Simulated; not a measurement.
**GaAs (F-43m): how ε∞ follows the gap**

The empty bands of GaAs (F-43m) are shifted up rigidly by Δ, and ε∞ is computed for each shift.

It takes space group F-43m (No. 216, cubic). Conventional cell: a = 5.654 Å, b = 5.654 Å, c = 5.654 Å, α = 90.00°, β = 90.00°, γ = 90.00°. Around As on site c lie 4 Ga at 2.45 Å. Around Ga on site a lie 4 As at 2.45 Å.

Method: PBE, independent particles, k-mesh 8×8×8 with interpolation inside its cells, Gaussian parameter 0.1 eV.

Launch of the response step: `dft run input.yaml --threads 4 --pin off --max-ram 8192MiB --backend cpu --events-out ev --progress --plain --runs-dir out`. The series took 38 s in all, on 4 threads of Arm Neoverse V1, on a shared host.

```tsv
Δ (eV)	ε∞
0.00	?
0.40	12.644
0.80	11.495
1.20	10.585
1.60	9.837
2.00	9.209
```

With one effective transition at E₀ and fixed dipole strength, ε∞ − 1 = A/(E₀ + Δ), so 1/(ε∞ − 1) is linear in Δ.

Working, on the rows shown:

| x = Δ (eV) | y = 1/(ε∞ − 1) |
| --- | --- |
| 0.4 | 0.0858811 |
| 0.8 | 0.0952835 |
| 1.2 | 0.10433 |
| 1.6 | 0.113161 |
| 2 | 0.121818 |

Means: x̄ = 1.2, ȳ = 0.10409. Σ(x − x̄)(y − ȳ) = 0.0359, Σ(x − x̄)² = 1.6. Slope = 0.0359 / 1.6 = 0.02244; intercept = ȳ − slope · x̄ = 0.07717. Turned back into ε∞, the line misses the rows shown by at most 0.036.

Problem. What does the fit predict for the withheld row, and how well does it do?

Solution. At x = 0 the line gives y = 0.07717, that is 13.958. The run gave 14.189, so the extrapolation is off by 0.23, 5 % of the range in the table.

Refitted with all rows, the slope is 0.02292 and the intercept 0.076463. These give E₀ = intercept/slope = 3.3 eV, far above the least direct gap of 0.51 eV: most of the screening comes from transitions well over the edge. Over the first step ε∞ falls by 27 % per eV. The measured direct gap is 1.418 eV (arxiv:0805.2212 (2008)), against 0.51 eV for the same gap here, so it asks for Δ = 0.90 eV, where the line gives ε∞ = 11.29. Excitons are left out and so are local fields; PBE gaps are as a rule too small. Spin-orbit coupling is left out.

[Logs are printed without paths, hosts, clocks, repeated set-up lines and the standing remarks that a program may print on its own settings, such as how far it seeks lower states.]
